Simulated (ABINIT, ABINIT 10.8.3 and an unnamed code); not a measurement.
**Do two plane-wave codes agree on SrNiF6 (R-3m)?**

At matched settings, how closely do two programs agree for SrNiF6 (R-3m)?

Program: ABINIT 10.8.3 and the unnamed code. Level of theory: LDA and many-body steps on it, plane waves. Results are calculated unless marked as measured.

Report form: the programs' logs are mostly left out.

In doubt: one-shot GW on d or f shells is unsure (steps 5, 6, 7), so the values of those runs are not to be relied on.

### Step 1. Set-up

It takes space group R-3m (No. 166, trigonal). The conventional cell has a = 7.074 Å, b = 7.074 Å, c = 6.656 Å, α = 90.00°, β = 90.00°, γ = 120.00°. Nearest to Sr lie 12 F at 2.61 to 2.72 Å. Nearest to Ni lie 6 F at 1.80 Å. Nearest to F lie 1 Ni at 1.80 Å and 2 Sr at 2.61 to 2.72 Å. Farther neighbours and most contacts between anions are not listed.

The cell and positions come from the Crystallography Open Database and are kept as given unless a step says otherwise.

### Step 2. Empty states on the mesh, 2×2×2 mesh, 209 bands

This step: ABINIT 10.8.3; DFT, LDA, plane waves, norm-conserving pseudopotentials.

The sums over transitions need many empty states on a uniform mesh; this step solves for them.

The input, run.abi:

```
acell 3*1.0 Angstrom
rprim 
  3.536999999979 2.042087902112 2.218666666700
  -3.536999999979 2.042087902112 2.218666666700
  -0.000000000000 -4.084175804224 2.218666666700
ntypat 3
znucl 38 28 9
natom 8
typat 1 2 3 3 3 3 3 3
xred 
  0.500000000000 0.500000000000 0.500000000000
  0.000000000000 0.000000000000 0.000000000000
  0.276000000000 0.916000000000 0.276000000000
  0.276000000000 0.276000000000 0.916000000000
  0.916000000000 0.276000000000 0.276000000000
  0.724000000000 0.084000000000 0.724000000000
  0.084000000000 0.724000000000 0.724000000000
  0.724000000000 0.724000000000 0.084000000000
pp_dirpath "pseudos"
pseudos "Sr.upf, Ni.upf, F.upf"
ecut 45
ngkpt 2 2 2
nshiftk 1
shiftk 0 0 0
kptopt 1
chksymbreak 0
iscf -2
irdden 1
istwfk *1
nband 209
nbdbuf 18
tolwfr 1e-09
nstep 60
prtvol 0
indata_prefix "in"
outdata_prefix "out"
tmpdata_prefix "tmp"
```

Run with:

```bash
> OMP_NUM_THREADS=1 mpirun -n 4 abinit run.abi > log
```

Hardware: 4 MPI ranks of Arm Neoverse N1, shared host.

This step gave:

```yaml
gap: 0.9919 eV
k_of_the_valence_top: 0.5, 0.5, 0
k_of_the_conduction_bottom: 0, 0, 0
least_direct_gap: 0.9984 eV
k_points_computed: 4
lowest_point_of_the_top_converged_band_above_the_valence_top: 74.8765 eV
```

On this mesh the gap is 0.992 eV.

The density comes from a self-consistent run that is not shown.

### Step 3. Screening, 2×2×2 mesh, 98 bands, screening to 114.3 eV

The RPA dielectric matrix is built and inverted for each q.

This step: RPA screening on LDA, plane waves, norm-conserving pseudopotentials.

run.abi: that of step 2 with these lines changed.

```diff
@@ -26,10 +26,11 @@
 chksymbreak 0
-iscf -2
-irdden 1
 istwfk *1
-nband 209
-nbdbuf 18
-tolwfr 1e-09
-nstep 60
-prtvol 0
+occopt 1
+irdwfk 1
+optdriver 3
+nband 98
+ecuteps 4.2
+inclvkb 2
+awtr 1
+symchi 1
 indata_prefix "in"
```

This step gave:

```
ε∞ with local fields, on this mesh, along the program's q direction : 3.666
the same without local fields                                       : 4.579
plasma frequency                                                    : 31.68 eV
plane waves in the screening matrix                                 : 255
```

Local fields lower ε∞ by 20 %. On a Γ-centred mesh this coarse the value itself is usually too large, while a short band sum pulls it down.

### Step 4. ABINIT, norm-conserving, Godby-Needs plasmon pole

The self-energy is evaluated for the states that the input lists, and the levels follow from it, in one-shot runs by the linearised quasiparticle equation.

This step: G0W0 on LDA, plane waves, norm-conserving pseudopotentials.

run.abi: that of step 3 with these lines changed.

```diff
@@ -29,8 +29,17 @@
 irdwfk 1
-optdriver 3
+optdriver 4
 nband 98
+gwcalctyp 0
+ecutsigx 45
+symsigma 1
+nkptgw 2
+kptgw 
+  0.5000000000 0.5000000000 0.0000000000
+  0.0000000000 0.0000000000 0.0000000000
+bdgw 
+  34 37
+  34 37
 ecuteps 4.2
-inclvkb 2
-awtr 1
-symchi 1
+irdscr 1
+ppmodel 1
 indata_prefix "in"
```

Numbers from this step:

| Property | Result |
| --- | --- |
| G0W0 gap on the points computed | 3.476 eV |
| starting gap on the mesh | 0.9919 eV |
| k of the valence top | 0.5, 0.5, 0 |
| k of the conduction bottom | 0.5, 0.5, 0 |
| Z at the valence top | 0.737 |
| Z at the conduction bottom | 0.736 |
| least direct G0W0 gap on the computed points | 3.476 eV |

The gap on the mesh goes from 0.99 eV to 3.48 eV, a correction of +2.48 eV.

### Step 5. The unnamed code, norm-conserving, Godby-Needs plasmon pole

This step: unnamed code; G0W0 on LDA, plane waves, norm-conserving pseudopotentials.

Now the one-shot GW correction: screening in the RPA, then the self-energy of the levels asked for.

The input, input.yaml:

```yaml
crystal:
  lattice:
    - [3.537, 2.0420879021, 2.2186666667]
    - [-3.537, 2.0420879021, 2.2186666667]
    - [0.0, -4.0841758042, 2.2186666667]
  atoms:
    - { symbol: Sr, position: [0.5, 0.5, 0.5] }
    - { symbol: Ni, position: [0.0, 0.0, 0.0] }
    - { symbol: F, position: [0.276, 0.916, 0.276] }
    - { symbol: F, position: [0.276, 0.276, 0.916] }
    - { symbol: F, position: [0.916, 0.276, 0.276] }
    - { symbol: F, position: [0.724, 0.084, 0.724] }
    - { symbol: F, position: [0.084, 0.724, 0.724] }
    - { symbol: F, position: [0.724, 0.724, 0.084] }
kpoints:
  mp_grid: { grid: [2, 2, 2] }
hamiltonian:
  xc: lda
  pseudopotentials: { kind: nc, accuracy: standard }
scf:
  occupations: { method: fixed }
gw:
  n_empty_bands: 63
  ecut_chi: 114.29
  qp_bands: [v2, c2]
  qp_kpoints: [[0.5, 0.5, 0.0], [0.0, 0.0, 0.0]]
  screening: { model: godby_needs }
  pair_densities: pseudo
  plasmon_pole_fit_frequency: 31.6833
basis:
  ecutwfc: 1224.51
```

Run with:

```bash
> dft run input.yaml --threads 4 --pin off --max-ram 5529MiB --backend cpu --events-out ev --progress --plain --runs-dir out
```

The job ended after 12 s (4 threads; peak memory 0.74 GiB; 44 s of CPU time).

Numbers from this step:

* G0W0 gap on the points computed: 3.538 eV
* starting gap on the mesh: 0.9921 eV
* Z at the valence top: 0.7334
* Z at the conduction bottom: 0.7326
* k of the valence top: 0, -0.5, -0.5
* k of the conduction bottom: 0, 0, 0
* gap by the linearised equation: 3.569 eV

Against G0W0 in ABINIT (2×2×2 mesh, 98 bands, screening to 114.3 eV, Godby-Needs plasmon pole), the gap moves by +0.062 eV.

### Step 6. The unnamed code, PAW, contour deformation

This step: G0W0 on LDA, plane waves, PAW.

input.yaml: that of step 5 with these lines changed.

```diff
@@ -18,3 +18,2 @@
   xc: lda
-  pseudopotentials: { kind: nc, accuracy: standard }
 scf:
@@ -26,6 +25,2 @@
   qp_kpoints: [[0.5, 0.5, 0.0], [0.0, 0.0, 0.0]]
-  screening: { model: godby_needs }
-  pair_densities: pseudo
-  plasmon_pole_fit_frequency: 31.6833
-basis:
-  ecutwfc: 1224.51
+  screening: { model: contour_deformation }
```

It took 4.7 s on 4 threads; peak memory 0.41 GiB; 16 s of CPU time.

Numbers from this step:

* G0W0 gap on the points computed: 3.277 eV
* starting gap on the mesh: 1.084 eV
* Z at the valence top: 0.6387
* Z at the conduction bottom: 0.6375
* k of the valence top: 0, -0.5, -0.5
* k of the conduction bottom: 0, -0.5, -0.5
* gap by the linearised equation: 3.595 eV

Against G0W0 in ABINIT (2×2×2 mesh, 98 bands, screening to 114.3 eV, Godby-Needs plasmon pole), the gap moves by −0.199 eV.

### Step 7. The unnamed code, norm-conserving, contour deformation

This step: G0W0 on LDA, plane waves, norm-conserving pseudopotentials.

input.yaml: that of step 6 with these lines changed.

```diff
@@ -18,2 +18,3 @@
   xc: lda
+  pseudopotentials: { kind: nc, accuracy: standard }
 scf:
@@ -26 +27,4 @@
   screening: { model: contour_deformation }
+  pair_densities: pseudo
+basis:
+  ecutwfc: 1224.51
```

The job ended after 12 s (4 threads; peak memory 0.74 GiB; 44 s of CPU time).

This step gave:

```
G0W0 gap on the points computed : 2.973 eV
starting gap on the mesh        : 0.9921 eV
k of the valence top            : 0, -0.5, -0.5
k of the conduction bottom      : 0, 0, 0
gap by the linearised equation  : 3.252 eV
```

Against G0W0 in the unnamed code (2×2×2 mesh, 98 bands, screening to 114.29 eV, contour deformation), the gap moves by −0.304 eV.

### Step 8. The runs together

Times are wall times on the hardware named with each run, good to a factor of about two.

```tsv
run	mesh	bands	screening cutoff (eV)	DFT gap (eV)	gap on the mesh (eV)	direct (eV)	ε∞ used	time
ABINIT, norm-conserving, Godby-Needs plasmon pole	2×2×2	98	114.3	0.992	3.476	3.476	3.67	-
unnamed code, norm-conserving, Godby-Needs plasmon pole	2×2×2	98	114.29	0.992	3.538	-	3.51	12 s
unnamed code, PAW, contour deformation	2×2×2	98	114.29	1.084	3.277	-	3.51	4.7 s
unnamed code, norm-conserving, contour deformation	2×2×2	98	114.29	0.992	2.973	-	3.51	12 s
```

### Step 9. Summary of results

* ABINIT, norm-conserving, Godby-Needs plasmon pole: 3.476 eV
* the unnamed code, norm-conserving, Godby-Needs plasmon pole: 3.538 eV
* the unnamed code, PAW, contour deformation: 3.277 eV
* the unnamed code, norm-conserving, contour deformation: 2.973 eV
* known limits: not at the basis limit; no spin polarisation; d states lean on the start; no spin-orbit coupling; coarse k mesh

**Reading.** The unnamed code, norm-conserving, Godby-Needs plasmon pole lies +0.062 eV from ABINIT, norm-conserving, Godby-Needs plasmon pole; the starts differ by +0.0003 eV and the shifts by +0.062 eV. The unnamed code solves the quasiparticle equation for its root while ABINIT linearises it; linearised, the unnamed code gives 3.569 eV, +0.093 eV from ABINIT. The unnamed code, PAW, contour deformation lies −0.199 eV from ABINIT, norm-conserving, Godby-Needs plasmon pole; the starts differ by +0.092 eV and the shifts by −0.291 eV. The unnamed code solves the quasiparticle equation for its root while ABINIT linearises it; linearised, the unnamed code gives 3.595 eV, +0.119 eV from ABINIT. The unnamed code, norm-conserving, contour deformation lies −0.503 eV from ABINIT, norm-conserving, Godby-Needs plasmon pole; the starts differ by +0.0003 eV and the shifts by −0.503 eV. The unnamed code solves the quasiparticle equation for its root while ABINIT linearises it; linearised, the unnamed code gives 3.254 eV, −0.222 eV from ABINIT. Rows with PAW differ in potentials and in the treatment of core-valence exchange; only pairs with norm-conserving files and the same frequency model test the programs themselves. The unnamed code builds its density on the GW mesh itself and its time holds the whole chain; ABINIT read a density from a denser mesh. Bands and cutoff are finite, so the gap is not at the basis limit. The miss can reach some tenths of an eV and take either sign; the mesh is an error of its own. In the G0W0 runs levels were corrected at 2 k points alone, so a gap called «on the mesh» is the least over those, and an edge elsewhere would be missed. The 2×2×2 mesh is coarse for this cell (its supercell is 9 Å along the shortest edge). The RPA ε∞ on it, from the LDA start, is 3.41 and 3.71; such meshes misread the long-range screening, most where the gap is narrow. The runs have no spin polarisation. For a closed low-spin shell that is the natural state; where a d or f shell is open it is a constraint, and the gap is then not the crystal's own. With d states at the gap, one-shot GW leans hard on its start. The many-body steps are scalar-relativistic: spin-orbit coupling is not in them. The program marks a band-edge row as in doubt, so the gap is less sure than its digits.

[Paths, hosts, dates, memory and timing lines, banners, echoed tables and standing remarks are left out of the program output.]

[Logs are printed without paths, hosts, clocks, repeated set-up lines and the standing remarks that a program may print on its own settings, such as how far it seeks lower states.]

[Runs of the session that timed out or met a known fault of the program may be left out.]

[Hosts, paths, dates, database ids (printed as entryN), source tags and the programs' standing remarks are cut or masked in the printed files.]

[G0W0 gaps are taken among the corrected bands and points alone; a level outside them can change the order at an edge.]

[Where the unnamed code stands beside ABINIT at settings called matched, ABINIT's density can come from a denser mesh and the files from another edition; pairs whose starting gaps differed by over 0.03 eV were left out, so agreement reads better than it is.]
